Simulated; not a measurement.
# GdS: parallel and opposed starts

Aim: find out whether GdS carries moments, and which collinear order costs least.

Method: PBE with U = 6 eV on Gd f; plane-wave spin-polarised DFT, collinear, PAW, self-consistent single point; PAW set soft_1.

Most raw output is cut from this account.

### 1. Set-up

Symmetry: Fm-3m, No. 225, cubic system. The conventional cell has a = 5.591 Å, b = 5.591 Å, c = 5.591 Å, α = 90.00°, β = 90.00°, γ = 90.00°. Gd has 6 S at 2.80 Å nearest. S has 6 Gd at 2.80 Å nearest. Farther neighbours and most contacts between anions are not listed.

### 2. Order 1, typed as ferro +

The density is converged from the given moments; the state reached depends on that start.

All moments start parallel, the simplest order.

input.yaml

```yaml
crystal:
  lattice:
    - [0.0, 2.7955983963, 2.7955983963]
    - [2.7955983963, 0.0, 2.7955983963]
    - [2.7955983963, 2.7955983963, 0.0]
  atoms:
    - { symbol: Gd, position: [0.0, 0.0, 0.0], spin: 7.0 }
    - { symbol: S, position: [0.5, 0.5, 0.5] }
magnetization:
  spin_polarized: true
kpoints:
  mp_grid: { grid: [8, 8, 8] }
hamiltonian:
  xc: pbe
  hubbard:
    sites: [{ species: Gd, l: f, u_eff: 6.0 }]
    projectors: ortho-atomic
  pseudopotentials: { kind: paw, paw: { folder: soft_1 } }
scf:
  occupations: { method: fermi_dirac, width: 0.05 }
  lower_state_search: "off"
checkpoint:
  write: ground.run
  compress: false
  write_wavefunctions: false
  write_every: 100000
```

Started as:

```sh
> dft run input.yaml --threads 4 --pin off --max-ram 8192MiB --backend cpu --events-out ev --progress --plain --runs-dir out
```

It took 2.3 s on 4 threads of Arm Neoverse V2, shared host; peak memory 0.31 GiB.

Site moment by atom:

| atom | site moment (μB) |
| --- | --- |
| Gd1 | 7.06 |
| S2 | -0.03 |

The run ends ferromagnetic, with moments up to 7.06 μB.

### 3. Start 2: antiferro q=(0,0,1/2) +−

Wavevectors q are in fractions of the reciprocal vectors of the first cell as typed.

Opposed moments come next; the k mesh has the same density, so that energies compare.

This order needs a doubled cell of 4 atoms.

input.yaml, the sections that differ from step 2:

```yaml
crystal:
  lattice:
    - [0.0, 2.7955983963, 2.7955983963]
    - [2.7955983963, 0.0, 2.7955983963]
    - [5.5911967926, 5.5911967926, 0.0]
  atoms:
    - { symbol: Gd, position: [0.0, 0.0, 0.0], spin: 7.0 }
    - { symbol: Gd, position: [0.0, 0.0, 0.5], spin: -7.0 }
    - { symbol: S, position: [0.5, 0.5, 0.25] }
    - { symbol: S, position: [0.5, 0.5, 0.75] }
kpoints:
  mp_grid: { grid: [8, 8, 4] }
# magnetization, hamiltonian, scf, checkpoint: as in step 2
```

Wall time 3.2 s (4 threads); peak memory 0.52 GiB.

Site moment by atom:

| atom | site moment (μB) |
| --- | --- |
| Gd1 | 7.08 |
| Gd2 | -7.08 |
| S3 | 0.00 |
| S4 | 0.00 |

The run ends antiferromagnetic, with moments up to 7.08 μB, 9.30 meV an atom below the first run in free energy.

### 4. Order 3, typed as antiferro q=(0,1/2,1/2) +−

A self-consistent run from these starting moments shows which magnetic state they lead to.

The cell is doubled to 4 atoms to hold this order.

This run holds the same structure in another cell (b 3.954 → 7.907 Å, c 7.907 → 6.848 Å, α 60.0 → 30.0°, β 60.0 → 54.7°).

input.yaml, the sections that differ from step 3:

```yaml
crystal:
  lattice:
    - [0.0, 2.7955983963, 2.7955983963]
    - [5.5911967926, 0.0, 5.5911967926]
    - [5.5911967926, 2.7955983963, 2.7955983963]
  atoms:
    - { symbol: Gd, position: [0.0, 0.0, 0.0], spin: 7.0 }
    - { symbol: Gd, position: [0.0, 0.5, 0.0], spin: -7.0 }
    - { symbol: S, position: [0.5, 0.0, 0.5] }
    - { symbol: S, position: [0.5, 0.5, 0.5] }
kpoints:
  mp_grid: { grid: [8, 4, 8] }
# magnetization, hamiltonian, scf, checkpoint: as in step 3
```

The job ended after 3 s (4 threads; peak memory 0.56 GiB; 11 s of CPU time).

Site moment by atom:

| atom | site moment (μB) |
| --- | --- |
| Gd1 | 7.04 |
| Gd2 | -7.04 |
| S3 | 0.01 |
| S4 | -0.01 |

The run ends antiferromagnetic, with moments up to 7.04 μB, 0.276 meV an atom above the first run in free energy.

### 5. Ranking

Lowest of the starts tried; no proof of the ground state. Ranking, by row:

| typed order | final state | order kept | energy over the lowest (meV an atom) | energy (meV a magnetic atom) | largest moment (μB) | net moment (μB a cell) | atoms |
| --- | --- | --- | --- | --- | --- | --- | --- |
| antiferro q=(0,0,1/2) +- | antiferromagnetic | yes | 0 | 0 | 7.081 | 0 | 4 |
| ferro + | ferromagnetic | yes | 9.304 | 18.61 | 7.063 | 7.252 | 2 |
| antiferro q=(0,1/2,1/2) +- | antiferromagnetic | yes | 9.58 | 19.16 | 7.044 | 0 | 4 |

### 6. Check by the couplings

Couplings from a run on the lowest state (constrained moments), for some of the shells:

| pair | distance (Å) | mean J (meV) | range within the shell (meV) |
| --- | --- | --- | --- |
| Gd–Gd | 3.95 | -0.500 | 0.054 |
| Gd–Gd | 5.59 | -1.68 | 0 |
| Gd–Gd | 6.85 | 0.308 | 0.13 |
| Gd–Gd | 7.91 | -0.00143 | 0.043 |
| Gd–Gd | 8.84 | 0.167 | 0.0092 |
| Gd–Gd | 9.68 | -0.00180 | 0.030 |
| Gd–Gd | 10.46 | -0.0368 | 0.050 |

With E = −Σ J e·e over ordered pairs, summed pair by pair out to 11.18 Å, the orders cost (meV a magnetic atom):

| typed order | self-consistent | from the couplings |
| --- | --- | --- |
| antiferro q=(0,0,1/2) +- | 0.0 | 0.0 |
| ferro + | 18.6 | 16.5 |
| antiferro q=(0,1/2,1/2) +- | 19.2 | 21.4 |

### 7. Outcome

```json
{
  "lowest state found": "antiferromagnetic (typed antiferro q=(0,0,1/2) +−)",
  "largest site moment in that state": "7.08 μB",
  "net moment a cell in that state": "0 μB",
  "next state": "ferromagnetic, 18.6 meV a magnetic atom higher"
}
```

In words: Of the runs that finished, the antiferromagnetic state from the start «antiferro q=(0,0,1/2) +−» lies lowest, with moments up to 7.08 μB, 19 meV a magnetic atom below the next, a ferromagnetic state. The moments on Gd change by no more than 1 % between the orders, so they keep their size. A coupling run on the lowest state with moments reads a negative rotation (-1.4 meV a cell at q = (0.00, -0.50, 0.00) of its cell, a point of a coarse mesh), so another order, collinear or not, may lie lower; for orders in the ranking the self-consistent energies outweigh this reading. The couplings rank the orders as the self-consistent runs do; the largest miss is 2.22 meV, on an order at 19.2 meV.

To bear in mind: Only free energies at a smearing of 0.05 eV are compared; with states at the Fermi level the differences shift at zero width. Only the starts of this study were tried; further patterns, canted and longer-period orders are not in the ranking. The cell is a computed entry of a database, at its computed volume; whether it is the phase that this substance takes at low temperature was not checked, so the results belong to this structure alone. The program's own search for lower states was off in the run that this rests on. The 4f shell is half filled, so it carries no orbital moment to first order.

[Logs and program files are shortened in this print: banners, set-up blocks, solver, clock and traceback lines can be left out without a mark of their own.]

[Logs are printed without paths, hosts, clocks, repeated set-up lines and the standing remarks that a program may print on its own settings, such as how far it seeks lower states.]

[Hosts, paths, dates, database ids (printed as entryN), source tags and the programs' standing remarks are cut or masked in the printed files.]

[Where a cell is said to come from a database of computed structures, the database is the Materials Project.]
